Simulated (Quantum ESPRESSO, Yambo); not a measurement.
# Mg2Ge (Fm-3m): G0W0 with Yambo, start to end, part 2 of 3

How does a plane-wave GW calculation on Mg2Ge (Fm-3m) run from the first input to the gap?

Quantum ESPRESSO 7.5 and Yambo 5.3.0; PBE and many-body steps on it, plane waves. Known limits of the many-body steps: not at the basis limit; no spin-orbit coupling; coarse k mesh.

So far. Step 2 (Ground state): The gap is indirect, with the least direct gap 0.91 eV higher. Step 3 (Bands along the symmetry lines): The gap is 0.135 eV, as in the run before at this level.

The database entry behind the starting cell differs from later determinations by our own check (0.1 to 0.3 % short, probably kX units), so it need not match the best structure at ambient conditions.

## 4. Empty states on the mesh, 4×4×4 mesh, 291 bands

Level of this step: DFT, PBE, plane waves, norm-conserving pseudopotentials (Quantum ESPRESSO).

The sums over transitions need many empty states on a uniform mesh; this step solves for them.

File pw.in:

```
&control
  calculation = 'nscf'
  prefix = 'x'
  outdir = 'o'
  pseudo_dir = 'pseudo'
/
&system
  ibrav = 0
  nat = 3
  ntyp = 2
  ecutwfc = 116.0
  nbnd = 291
  force_symmorphic = .true.
/
&electrons
  conv_thr = 1e-9
  electron_maxstep = 80
  diago_full_acc = .true.
  diago_thr_init = 5e-6
/
ATOMIC_SPECIES
  Mg 24.305 Mg.upf
  Ge 72.63 Ge.upf
CELL_PARAMETERS angstrom
  0.0000000000 3.1890000000 3.1890000000
  3.1890000000 0.0000000000 3.1890000000
  3.1890000000 3.1890000000 -0.0000000000
ATOMIC_POSITIONS crystal
  Mg 0.2500000000 0.2500000000 0.2500000000
  Mg 0.7500000000 0.7500000000 0.7500000000
  Ge 0.0000000000 0.0000000000 0.0000000000
K_POINTS automatic
  4 4 4 0 0 0
```

Run with:

```sh
> OMP_NUM_THREADS=1 mpirun -n 4 pw.x -nk 4 -in pw.in > pw.out
```

Output:

```text
[banner, memory and clock lines left out]
Program PWSCF v.7.5 starts

     Atomic positions and unit cell read from directory:
     o/x.save/

     Message from routine setup:
     using ibrav=0 with symmetry is DISCOURAGED, use correct ibrav instead

     G-vector sticks info

     bravais-lattice index     =            0
     lattice parameter (alat)  =       8.5225  a.u.
     unit-cell volume          =     437.7137 (a.u.)^3
     number of atoms/cell      =            3
     number of atomic types    =            2
     number of electrons       =        42.00
     number of Kohn-Sham states=          291
     kinetic-energy cutoff     =     116.0000  Ry
     charge density cutoff     =     464.0000  Ry
     Exchange-correlation= PBE
                           (   1   4   3   4   0   0   0)

     celldm(1)=   8.522527  celldm(2)=   0.000000  celldm(3)=   0.000000
     celldm(4)=   0.000000  celldm(5)=   0.000000  celldm(6)=   0.000000

     crystal axes: (cart. coord. in units of alat)
               a(1) = (   0.000000   0.707107   0.707107 )
               a(2) = (   0.707107   0.000000   0.707107 )
               a(3) = (   0.707107   0.707107  -0.000000 )

     reciprocal axes: (cart. coord. in units 2 pi/alat)
               b(1) = ( -0.707107  0.707107  0.707107 )
               b(2) = (  0.707107 -0.707107  0.707107 )
               b(3) = (  0.707107  0.707107 -0.707107 )
     Pseudo is Norm-conserving, Zval = 10.0
     Generated using ONCVPSP code by D. R. Hamann
     Using radial grid of 1510 points,  4 beta functions with:
     Pseudo is Norm-conserving + core correction, Zval = 22.0
     Generated using ONCVPSP code by D. R. Hamann
     Using radial grid of 1560 points,  6 beta functions with:
     Mg               10.00    24.30500     Mg( 1.00)
     Ge               22.00    72.63000     Ge( 1.00)

     48 Sym. Ops., with inversion, found

   Cartesian axes

     site n.     atom                  positions (alat units)
         1        Mg     tau(   1) = (   0.3535534   0.3535534   0.3535534  )
         2        Mg     tau(   2) = (   1.0606602   1.0606602   1.0606602  )
         3        Ge     tau(   3) = (   0.0000000   0.0000000   0.0000000  )

     number of k points=     8
                       cart. coord. in units 2pi/alat
        k(    1) = (   0.0000000   0.0000000   0.0000000), wk =   0.0312500
        k(    2) = (   0.1767767   0.1767767  -0.1767767), wk =   0.2500000
        k(    3) = (  -0.3535534  -0.3535534   0.3535534), wk =   0.1250000
[...]
k(    7) = (  -0.7071068   0.0000000   0.0000000), wk =   0.0937500
        k(    8) = (  -0.7071068   0.3535534   0.0000000), wk =   0.1875000

     Dense  grid:    74129 G-vectors     FFT dimensions: (  60,  60,  60)

     The potential is recalculated from file :
     o/x.save/charge-density

     Starting wfcs are   23 randomized atomic wfcs +  268 random wfcs

     Band Structure Calculation

     End of band structure calculation

          k = 0.0000 0.0000 0.0000 (  9257 PWs)   bands (ev):

  -155.2769-102.4054-102.4054-102.4054 -68.6299 -68.6270 -35.4075 -35.4075
   -35.4075 -35.3938 -35.3938 -35.3938 -16.1335 -16.1335 -16.1335 -16.1154
   -16.1154  -2.2447   7.5212   7.5212   7.5212   8.5667  10.3316  10.3316
    10.3316  13.6507  13.6507  13.6739  14.5997  14.5997  14.5997  18.3910
[...]
[... 25 further rows ...]
[...]
143.9012 144.4361 146.5138

          k = 0.1768 0.1768-0.1768 (  9258 PWs)   bands (ev):

  -155.2769-102.4054-102.4054-102.4054 -68.6295 -68.6275 -35.4057 -35.4056
[...]
[... 25 further rows ...]
[...]
144.2691 144.6130 144.6130

          k =-0.3536-0.3536 0.3536 (  9264 PWs)   bands (ev):

  -155.2769-102.4054-102.4054-102.4054 -68.6285 -68.6285 -35.4012 -35.4009
[...]
51.2502  51.5717  51.5717  51.8001  51.9257  51.9257  52.5018  52.5018
     [... 25 further rows ...]
   143.8331 144.2251 144.2251 145.1304 145.7524 145.7524 146.8001 148.0562
   148.0562 148.8229 148.8229

          k = 0.3536 0.0000 0.0000 (  9229 PWs)   bands (ev):

     [... further k-points ...]

     highest occupied, lowest unoccupied level (ev):     7.5212    7.6559

     XML data file, pseudopotentials, collected wavefunctions
```

Run time: 61 s. Hardware: 4 MPI ranks of Arm Neoverse V1, shared host; peak memory 1.1 GiB; 4 min of CPU time.

Numbers from this step:

```yaml
gap: 0.1347 eV
k_of_the_valence_top: 0, 0, 0
k_of_the_conduction_bottom: 0, -0.5, -0.5
least_direct_gap: 1.045 eV
k_points_computed: 8
lowest_point_of_the_top_converged_band_above_the_valence_top: 137.0918 eV
```

On this mesh the gap is 0.135 eV.

## 5. Conversion and set-up

This step: Yambo 5.3.0; conversion and set-up on PBE, plane waves, norm-conserving pseudopotentials.

The states are converted to the many-body program's format and the q mesh is built.

Run with:

```sh
> (cd o/x.save; p2y > p2y.log; mv SAVE ../..); yambo > setup.log
```

Output:

```text
 Yambo, version 5.3.0

 [02] CORE Variables Setup
 =========================

  [02.01] Unit cells
  ==================

  Cell kind             :  FCC
  Atoms in the cell     :  Mg  Ge
  number of Mg atoms    :  2
  number of Ge atoms    :  1

  List of atomic masses
  Mass of Mg    :  24.30500
  Mass of Ge    :  72.63000

  List of atomic coordinates    : [cc]
  Mg1       :  3.013168  3.013168  3.013168  order 1
  Mg2       :  9.039505  9.039505  9.039505  order 2
  Ge1       :  0.000000  0.000000  0.000000  order 3

  Alat factors          :  6.026337  6.026337  6.026337 [a.u.]
  Direct lattice volume :  437.7137 [a.u.]
  Direct lattice vectors:  A[ 1 ]  A[ 2 ]  A[ 3 ]
   A[ 1 ]:  0.000000  1.000000  1.000000  [iru]
   0.000000  6.026337  6.026337  [cc]
   A[ 2 ]:  1.000000  0.000000  1.000000  [iru]
   6.026337  0.000000  6.026337  [cc]
   A[ 3 ]:  1.000000  1.000000 -0.000000  [iru]
   6.026337  6.026337 -0.000000  [cc]

  Recip. lattice volume :  0.566695 [a.u.]
  Recip. lattice vectors:  B[ 1 ]  B[ 2 ]  B[ 3 ]
   B[ 1 ]: -0.500000  0.500000  0.500000  [iku]
  -0.521311  0.521311  0.521311  [cc]
   B[ 2 ]:  0.500000 -0.500000  0.500000  [iku]
   0.521311 -0.521311  0.521311  [cc]
   B[ 3 ]:  0.500000  0.500000 -0.500000  [iku]
   0.521311  0.521311 -0.521311  [cc]

  [02.02] Symmetries
  ==================

  Inversion symmetry    : yes
  Spatial inversion     : yes
  Inversion index       :  25
  K-space Time-reversal : no
  Magnetic symmetries   : no
  Group table correct   : yes
  Symmetries units      :  [cc]

   [S  1]:   1.0000      0.34643E-16  0.34643E-16  0.34643E-16   1.0000     -0.34643E-16 -0.34643E-16 -0.34643E-16   1.0000
   [S  2]:  -1.0000     -0.34643E-16  0.34643E-16 -0.34643E-16  -1.0000     -0.34643E-16  0.34643E-16  0.34643E-16   1.0000
   [S  3]:  -1.0000      0.34643E-16 -0.34643E-16 -0.34643E-16   1.0000      0.34643E-16  0.34643E-16 -0.34643E-16  -1.0000
[...]
[... 36 further rows ...]
   [S 47]:  0.34643E-16   1.0000     -0.34643E-16 -0.34643E-16  0.34643E-16  -1.0000       1.0000     -0.34643E-16  0.34643E-16
   [S 48]:  0.34643E-16  -1.0000      0.34643E-16 -0.34643E-16 -0.34643E-16   1.0000       1.0000      0.34643E-16 -0.34643E-16

  [02.03] Reciprocal space
  ========================

  nG shells         :   572
  nG charge         :   74129
  nG WFs            :  10807
  nC WFs            :   9272
  G-vecs. in first 57 shells:  [ Number ]
     1    9   15   27   51   59   65   89  113
    137   169   181   229   259   283   307   331   339
    387   411   459   531   537   561   609   645   701
[...]
2109  2133  2229
  ...
  Shell energy in first 57 shells:  [ mHa ]
[...]
14131.8      14539.4      14675.3      15626.5      15762.3      16305.9      16713.5      17392.9      17800.6
[...]
K/Q-points units:
  rlu = crystal or reduced units; cc = cartesian coordinates; iku = interal k-units

  K [1]          [rlu]:  0.000000  0.000000  0.000000
         WF components:   9257
  K [2]          [rlu]: -0.90851E-17  0.47927E-17  0.25000
         WF components:   9258
  K [3]          [rlu]:  0.15901E-16  0.15901E-16 -0.50000
         WF components:   9264
  K [4]          [rlu]: -0.10433E-16  0.25000      0.25000
         WF components:   9229
  K [5]          [rlu]:  0.23852E-16  0.25000     -0.50000
         WF components:   9232
  [... 2 further k-points ...]
  K [8]          [rlu]:  0.250000 -0.500000 -0.250000
         WF components:   9224

  [02.05] Energies & Occupations
  ==============================

  [X] === General ===
  [X] Electronic Temperature                        :  0.000000  0.000000 [eV K]
  [X] Bosonic    Temperature                        :  0.000000  0.000000 [eV K]
  [X] Finite Temperature mode                       : no
  [X] El. density                                   :  0.64752E+24 [cm-3]
  [X] Fermi Level                                   :  7.521219 [eV]

  [X] === Gaps and Widths ===
  [X] Conduction Band Min                           :  0.134711 [eV]
  [X] Valence Band Max                              :  0.000000 [eV]
  [X] Filled Bands                                  :  21
  [X] Empty Bands                                   :   22  291
  [X] Direct Gap                                    :  1.045468 [eV]
  [X] Direct Gap localized at k                     :  1
  [X] Indirect Gap                                  :  0.134711 [eV]
  [X] Indirect Gap between kpts                     :   1   7
  [X] Last valence band width                       :  2.717375 [eV]
  [X] 1st conduction band width                     :  2.645847 [eV]

  E @ K [1]:  [eV]
  -162.7981 -109.9266 -109.9266 -109.9266  -76.1511  -76.1482  -42.9288  -42.9288
  -42.92875 -42.91499 -42.91499 -42.91499 -23.65475 -23.65475 -23.65475 -23.63667
   -23.637      -9.7659     -0.29845E-10 -0.13341E-10   0.0000       1.0455       2.8104       2.8104
[...]
occ @ K [1]
[...]
E @ K [2]:  [eV]
[...]
occ @ K [2]
[...]
E @ K [3]:  [eV]
[...]
occ @ K [3]
[...]
E @ K [4]:  [eV]
[...]
occ @ K [4]
[...]
E @ K [5]:  [eV]
[...]
occ @ K [5]
[...]
[... 2 further k-points ...]
  E @ K [8]:  [eV]
[...]
occ @ K [8]
[...]
0.000000  0.000000  0.000000  0.000000  0.000000  0.000000  0.000000  0.000000
   0.000000  0.000000  0.000000  0.000000  0.000000  0.000000  0.000000  0.000000

 [03] Transferred momenta grid and indexing
 ==========================================

 IBZ Q-points                                      :   8
 BZ  Q-points                                      :   64

 K/Q-points units:
 rlu = crystal or reduced units; cc = cartesian coordinates; iku = interal k-units

 Q [1]          [rlu]:  0.000000  0.000000  0.000000
 Q [2]          [rlu]: -0.35706E-16 -0.79505E-17  0.25000
 Q [3]          [rlu]:  0.15901E-16  0.15901E-16 -0.50000
[...]
Q [7]          [rlu]:  0.20865E-16 -0.50000     -0.50000
 Q [8]          [rlu]:  0.250000 -0.500000 -0.250000

  [03.01] X indexes
  =================

   [03.01.01] Sigma indexes
   ========================

 [06] Game Over & Game summary
```

(Part 2 of 3 ends here.)

[Paths, hosts, dates, memory and timing lines, banners, echoed tables and standing remarks are left out of the program output.]

[Logs are printed without paths, hosts, clocks, repeated set-up lines and the standing remarks that a program may print on its own settings, such as how far it seeks lower states.]

[Runs of the session that timed out or met a known fault of the program may be left out.]

[Hosts, paths, dates, database ids (printed as entryN), source tags and the programs' standing remarks are cut or masked in the printed files.]
